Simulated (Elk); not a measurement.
# CePRuO: which magnetic order is lowest

Wanted: the moments of CePRuO and the energy of each order that was tried.

Main program and level: Elk 11.2.3 (patched build); PBE with U = 6.00 eV on Ce f; all-electron APW+lo, Dirac cores, scalar-relativistic bands.

### 1. Set-up

It takes space group P4/nmm (No. 129, tetragonal). Conventional cell: a = 4.021 Å, b = 4.021 Å, c = 8.019 Å, α = 90.00°, β = 90.00°, γ = 90.00°. Nearest to Ce lie 4 O at 2.35 Å. P has 4 Ru at 2.33 Å nearest. Nearest to Ru lie 4 P at 2.33 Å. Nearest to O lie 4 Ce at 2.35 Å. Farther neighbours and most contacts between anions are not listed.

The cell comes from a database of computed structures and need not be the stable phase.

### 2. Run 1 (ferro ++)

Parallel moments need no larger cell; this start tests for a ferromagnetic state only. A Hubbard U of customary size acts on the open shell; it was not fitted to this crystal.

The last three numbers of an atom's line are a seed field in its sphere. It points against the wanted moment and shrinks by the factor reducebf each loop.

File elk.in:

```
tasks
  0

xctype
  20

rgkmax
  7.0

nempty
  8

swidth
  0.001837

reducebf
  0.6

epsengy
  1e-05

maxscl
  100

lmaxi
  3

spinpol
  .true.

sppath
  './'

avec
  7.59833930327 0.00000000000 0.00000000000
  0.00000000000 7.59833930327 0.00000000000
  0.00000000000 0.00000000000 15.15411441531

atoms
  4
  'Ce.in'
  2
  0.0000000000 0.5000000000 0.8490630000   0.000000 0.000000 -0.100000
  0.5000000000 0.0000000000 0.1509370000   0.000000 0.000000 -0.100000
  'P.in'
  2
  0.5000000000 0.0000000000 0.6470500000   0.000000 0.000000 0.000000
  0.0000000000 0.5000000000 0.3529500000   0.000000 0.000000 0.000000
  'Ru.in'
  2
  0.0000000000 0.0000000000 0.5000000000   0.000000 0.000000 0.000000
  0.5000000000 0.5000000000 0.5000000000   0.000000 0.000000 0.000000
  'O.in'
  2
  0.5000000000 0.5000000000 0.0000000000   0.000000 0.000000 0.000000
  0.0000000000 0.0000000000 0.0000000000   0.000000 0.000000 0.000000

ngridk
  8 8 4

dft+u
  1 1
  1 3 0.220496 0.000000
```

On the command line:

```console
> OMP_NUM_THREADS=4 elk
```

Numbers of over 12 decimals in the logs are rounded to 6 here.

The log of the run:

```text
Warning(init1): few empty states an atom for a second variation :    8.000000000
 they are its basis, with spin, DFT+U, afieldc (12 by default), in Hartree-Fock and RDMFT; 30 and more for pressures
Warning(gndstate): core states of species 1 leak from the muffin-tin :   0.2796426953E-03
Warning(gndstate): core states of species 2 leak from the muffin-tin :   0.1036976970E-02
Warning(gndstate): forces or DFT+U at lmaxo under 8 : 6
  [figures from our tests cut]: type lmaxo 8 and lmaxapw 10

--- INFO.OUT ---
┌─────────────────────────┐
│ Elk code version 11.2.3 │
└─────────────────────────┘

All units are atomic (Hartree, Bohr, etc.)

┌─────────────────────────────────────────────────┐
│ Ground-state run starting from atomic densities │
└─────────────────────────────────────────────────┘

Lattice vectors :
   7.598339303       0.000000000       0.000000000
   0.000000000       7.598339303       0.000000000
   0.000000000       0.000000000       15.15411442

Reciprocal lattice vectors :
  0.8269156004       0.000000000       0.000000000
   0.000000000      0.8269156004       0.000000000
   0.000000000       0.000000000      0.4146191018

Unit cell volume      :    874.9191613
Brillouin zone volume :   0.2835121511

Muffin-tin inner radius fraction :   0.1000000000E-01

Nuclei treated as point charges

Species : 1 (Ce)
 parameters loaded from : Ce.in
 name : cerium
 nuclear charge    :   -58.00000000
 electronic charge :    58.00000000
 atomic mass :    255415.8431
 muffin-tin radius :    2.668875287
 number of radial points in muffin-tin :   1393
 inner part over the whole radius :   0.9921065882E-02
 number on inner part of muffin-tin    :    995
 approximate nuclear radius :   0.9281611070E-04
 number of mesh points to nuclear radius :    507
 atomic positions (lattice), magnetic fields (Cartesian) :
  1 :   0.25000000  0.25000000  0.34906300    0.00000000  0.00000000 -0.10000000
  2 :  -0.25000000 -0.25000000 -0.34906300    0.00000000  0.00000000 -0.10000000

Species : 2 (P)
 parameters loaded from : P.in
 name : phosphorus
 nuclear charge    :   -15.00000000
 electronic charge :    15.00000000
 atomic mass :    56461.71230
 muffin-tin radius :    1.995806890
 number of radial points in muffin-tin :    793
 inner part over the whole radius :   0.9898780859E-02
 number on inner part of muffin-tin    :    552
 approximate nuclear radius :   0.6081821256E-04
 number of mesh points to nuclear radius :    250
 atomic positions (lattice), magnetic fields (Cartesian) :
  1 :  -0.25000000 -0.25000000  0.14705000    0.00000000  0.00000000  0.00000000
  2 :   0.25000000  0.25000000 -0.14705000    0.00000000  0.00000000  0.00000000

Species : 3 (Ru)
 parameters loaded from : Ru.in
 name : ruthenium
 nuclear charge    :   -44.00000000
 electronic charge :    44.00000000
 atomic mass :    184239.3393
 muffin-tin radius :    2.358680870
 number of radial points in muffin-tin :   1193
 inner part over the whole radius :   0.9978684351E-02
 number on inner part of muffin-tin    :    847
 approximate nuclear radius :   0.8462081736E-04
 number of mesh points to nuclear radius :    424
 atomic positions (lattice), magnetic fields (Cartesian) :
  1 :   0.25000000 -0.25000000  0.00000000    0.00000000  0.00000000  0.00000000
  2 :  -0.25000000  0.25000000  0.00000000    0.00000000  0.00000000  0.00000000

Species : 4 (O)
 parameters loaded from : O.in
 name : oxygen
 nuclear charge    :   -8.000000000
 electronic charge :    8.000000000
 atomic mass :    29165.12205
 muffin-tin radius :    1.715705541
 number of radial points in muffin-tin :    593
 inner part over the whole radius :   0.9860872494E-02
 number on inner part of muffin-tin    :    407
 approximate nuclear radius :   0.5115538663E-04
 number of mesh points to nuclear radius :    173
 atomic positions (lattice), magnetic fields (Cartesian) :
  1 :  -0.25000000  0.25000000  0.50000000    0.00000000  0.00000000  0.00000000
  2 :   0.25000000 -0.25000000  0.50000000    0.00000000  0.00000000  0.00000000

Total number of atoms per unit cell :    8
Total muffin-tin volume :    378.1016795
 ratio of muffin-tin to unit cell volume :   0.4321561307

Spin treatment :
 spin-polarised
 global magnetic field (Cartesian) :    0.000000000       0.000000000       0.000000000
 collinear magnetisation in z-direction

Number of Bravais lattice symmetries :   16
Number of crystal symmetries         :   16
Crystal has inversion symmetry
Real symmetric eigensolver will be used

k-point grid :      8     8     4
k-point offset :    0.000000000       0.000000000       0.000000000
k-point set is reduced with full crystal symmetry group
Total number of k-points :       45

Muffin-tin radius times maximum |G+k| :    7.000000000
 using average radius
Maximum |G+k| for APW functions       :    3.204002774
Maximum (1/2)|G+k|²                   :    5.132816889
Maximum |G| for potential and density :    12.00000000
Constant for pseudocharge density :    8
 order of it for each species :   15  15  15  15
 order of it for pair densities of each species (exact exchange by exxq0 0: 15) :   14   7  11   4
Radial integration step length :    1

G-vector grid sizes :     30    30    60
Number of G-vectors :    25625

Maximum angular momentum used for
 APW functions            :    8
 outer part of muffin-tin :    6
 inner part of muffin-tin :    3

Total nuclear charge    :   -250.0000000
Total core charge       :    172.0000000
Total valence charge    :    78.00000000
Total excess charge     :    0.000000000
Total electronic charge :    250.0000000

Effective Wigner radius, rₛ :   0.9418457231

Number of empty states         :     64
Total number of valence states :    208
Total number of core states    :    172

Third-order local-orbitals added for an l without core states : T
Total number of local-orbitals :    116

Exchange-correlation functional :     20     0     0
 Perdew-Burke-Ernzerhof, Phys. Rev. Lett. 77, 3865 (1996)
 gradient requirement :    1
 generalised gradient approximation (GGA)

DFT+U calculation
 fully localised limit (FLL)
 see Phys. Rev. B 52, R5467 (1995)
 species : 1 (Ce), l = 3, U =   0.22049600, J =   0.00000000

Smearing type :    3
 Fermi-Dirac
Smearing width :   0.1837000000E-02
Effective electronic temperature (K) :    580.0787206

Mixing type :    3
 Broyden mixing, J. Phys. A: Math. Gen. 17, L317 (1984)

Kohn-Sham potential initialised from atomic data

┌──────────────────────────────┐
│ Self-consistent loop started │
└──────────────────────────────┘

┌─────────────────┐
│ Loop number : 1 │
└─────────────────┘

Energies :
 Fermi                       :     0.280587
 sum of occupied eigenvalues :     -16790.357747884
[...]
Charges :
 core                        :    172.0000000
 valence                     :    78.00000000
 interstitial                :    14.39082772
 muffin-tins (core leakage)
  species : 1 (Ce)
   atom 1                    :    54.14236088     (  0.3750971063E-03)
   atom 2                    :    54.14236088     (  0.3750971063E-03)
  species : 2 (P)
   atom 1                    :    13.14621266     (  0.1059807836E-02)
   atom 2                    :    13.14621266     (  0.1059807836E-02)
  species : 3 (Ru)
   atom 1                    :    42.23801083     ( -0.1212524126E-07)
   atom 2                    :    42.23801083     ( -0.1212524126E-07)
  species : 4 (O)
   atom 1                    :    8.278001766     ( -0.2518121831E-06)
   atom 2                    :    8.278001766     ( -0.2518121831E-06)
 total in muffin-tins        :    235.6091723
 total calculated charge     :    249.9951214
 total charge                :    250.0000000
 error                       :   0.4878631071E-02

Moments :
 interstitial                :   0.1000046811
 muffin-tins
  species : 1 (Ce)
   atom 1                    :   0.8981180331E-01
   atom 2                    :   0.8981180331E-01
  species : 2 (P)
   atom 1                    :  -0.4848545685E-02
   atom 2                    :  -0.4848545685E-02
  species : 3 (Ru)
   atom 1                    :   0.6214025969E-02
   atom 2                    :   0.6214025969E-02
  species : 4 (O)
   atom 1                    :  -0.1897197202E-01
   atom 2                    :  -0.1897197202E-01
 total in muffin-tins        :   0.1444106232
 total moment                :   0.2444153043

RMS change in Kohn-Sham potential (target) :    2.675211383     (  0.1000000000E-05)
Absolute change in total energy (target)   :    6.397677260     (  0.1000000000E-04)

[... loops 3 to 30 left out ...]

┌──────────────────┐
│ Loop number : 31 │
└──────────────────┘

Energies :
 Fermi                       :     0.367245
 sum of occupied eigenvalues :     -16782.047613013
 electron kinetic            :      29289.815676334
 core electron kinetic       :      28837.560118439
 Coulomb                     :     -56167.280036373
 Coulomb potential           :     -45090.846011651
 nuclear-nuclear             :     -2842.2001899971
 electron-nuclear            :     -61619.784425778
 Hartree                     :      8294.7045794015
 Madelung                    :     -33621.857030548
 xc potential                :     -980.95637787144
 xc effective B-field        :    -0.60898709383272E-01
 external B-field            :      0.000000
 exchange                    :     -739.35363749936
 correlation                 :     -12.888231982157
 DFT+U                       :     0.200850
 electron entropic           :    -0.90486492810627E-03
 total energy                :     -27629.506284501
 (external B-field energy excluded from total)

Density of states at Fermi energy :    84.26534521
 (states/Hartree/unit cell)

Estimated indirect band gap :   0.2778690083E-03
 from k-point 16 to k-point 36
Estimated direct band gap   :   0.6993347262E-03
 at k-point 36

Charges :
 core                        :    172.0000000
 valence                     :    78.00000000
 interstitial                :    13.49485271
 muffin-tins (core leakage)
  species : 1 (Ce)
   atom 1                    :    55.46213748     (  0.2796427661E-03)
   atom 2                    :    55.46213748     (  0.2796427661E-03)
  species : 2 (P)
   atom 1                    :    12.84425949     (  0.1036976610E-02)
   atom 2                    :    12.84425949     (  0.1036976610E-02)
  species : 3 (Ru)
   atom 1                    :    42.43187016     ( -0.2754301320E-07)
   atom 2                    :    42.43187016     ( -0.2754301320E-07)
  species : 4 (O)
   atom 1                    :    7.514306508     ( -0.2506654586E-06)
   atom 2                    :    7.514306508     ( -0.2506654586E-06)
 total in muffin-tins        :    236.5051473
 total calculated charge     :    249.9956969
 total charge                :    250.0000000
 error                       :   0.4303081206E-02

Moments :
 interstitial                :   0.8757886579E-01
 muffin-tins
  species : 1 (Ce)
   atom 1                    :   0.9651837981
   atom 2                    :   0.9651837981
  species : 2 (P)
   atom 1                    :  -0.1219229422E-02
   atom 2                    :  -0.1219229422E-02
  species : 3 (Ru)
   atom 1                    :   0.9218566627E-02
   atom 2                    :   0.9218566627E-02
  species : 4 (O)
   atom 1                    :  -0.1444277860E-01
   atom 2                    :  -0.1444277860E-01
 total in muffin-tins        :    1.917480713
 total moment                :    2.005059579

RMS change in Kohn-Sham potential (target) :   0.7167595048E-06 (  0.1000000000E-05)
Absolute change in total energy (target)   :   0.7331978850E-05 (  0.1000000000E-04)

Convergence targets achieved

┌──────────────────┐
│ Loop number : 32 │
└──────────────────┘

Energies :
 Fermi                       :     0.367244
 sum of occupied eigenvalues :     -16782.047604834
 electron kinetic            :      29289.815670550
 core electron kinetic       :      28837.560140961
 Coulomb                     :     -56167.279990603
 Coulomb potential           :     -45090.846052498
 nuclear-nuclear             :     -2842.2001899971
 electron-nuclear            :     -61619.784294317
 Hartree                     :      8294.7044937114
 Madelung                    :     -33621.856964354
 xc potential                :     -980.95632391277
 xc effective B-field        :    -0.60898574501795E-01
 external B-field            :      0.000000
 exchange                    :     -739.35363496895
 correlation                 :     -12.888231988506
 DFT+U                       :     0.200850
 electron entropic           :    -0.90486590855906E-03
 total energy                :     -27629.506242088
 (external B-field energy excluded from total)

Density of states at Fermi energy :    84.26547756
 (states/Hartree/unit cell)

Estimated indirect band gap :   0.2778613423E-03
 from k-point 16 to k-point 36
Estimated direct band gap   :   0.6993242461E-03
 at k-point 36

Charges :
 core                        :    172.0000000
 valence                     :    78.00000000
 interstitial                :    13.49485519
 muffin-tins (core leakage)
  species : 1 (Ce)
   atom 1                    :    55.46213677     (  0.2796426953E-03)
   atom 2                    :    55.46213677     (  0.2796426953E-03)
  species : 2 (P)
   atom 1                    :    12.84425976     (  0.1036976970E-02)
   atom 2                    :    12.84425976     (  0.1036976970E-02)
  species : 3 (Ru)
   atom 1                    :    42.43186903     ( -0.2754115869E-07)
   atom 2                    :    42.43186903     ( -0.2754115869E-07)
  species : 4 (O)
   atom 1                    :    7.514306844     ( -0.2506653778E-06)
   atom 2                    :    7.514306844     ( -0.2506653778E-06)
 total in muffin-tins        :    236.5051448
 total calculated charge     :    249.9956969
 total charge                :    250.0000000
 error                       :   0.4303081860E-02

Moments :
 interstitial                :   0.8757623459E-01
 muffin-tins
  species : 1 (Ce)
   atom 1                    :   0.9651825486
   atom 2                    :   0.9651825486
  species : 2 (P)
   atom 1                    :  -0.1219343104E-02
   atom 2                    :  -0.1219343104E-02
  species : 3 (Ru)
   atom 1                    :   0.9219741789E-02
   atom 2                    :   0.9219741789E-02
  species : 4 (O)
   atom 1                    :  -0.1444202798E-01
   atom 2                    :  -0.1444202798E-01
 total in muffin-tins        :    1.917481839
 total moment                :    2.005058073

┌──────────────────────────────┐
│ Self-consistent loop stopped │
└──────────────────────────────┘

Warning : core states of species 1 leak from the muffin-tin :   0.2796426953E-03

Warning : core states of species 2 leak from the muffin-tin :   0.1036976970E-02

Warning : forces or DFT+U at lmaxo under 8 : 6

Wrote STATE.OUT
```

The job ended after 25 min (4 threads of Arm Neoverse V1, shared host; peak memory 0.82 GiB).

Spin moment in the muffin-tin sphere by atom:

| atom | spin moment in the muffin-tin sphere (μB) |
| --- | --- |
| Ce1 | 0.965 |
| Ce2 | 0.965 |
| P3 | -0.001 |
| P4 | -0.001 |
| Ru5 | 0.009 |
| Ru6 | 0.009 |
| O7 | -0.014 |
| O8 | -0.014 |

Read from the output:

```yaml
density_of_states_at_the_fermi_level: 3.097 states/eV/cell
moment_between_the_spheres: 0.08758 μB
magnetization: 2.005 μB
final_state: ferromagnetic
```

After 32 cycles the largest moment stands at 0.965 μB.

[end of part 1 of 2]

[Logs and program files are shortened in this print: banners, set-up blocks, solver, clock and traceback lines can be left out without a mark of their own.]

[Logs are printed without paths, hosts, clocks, repeated set-up lines and the standing remarks that a program may print on its own settings, such as how far it seeks lower states.]

[Hosts, paths, dates, database ids (printed as entryN), source tags and the programs' standing remarks are cut or masked in the printed files.]

[Where a cell is said to come from a database of computed structures, the database is the Materials Project.]
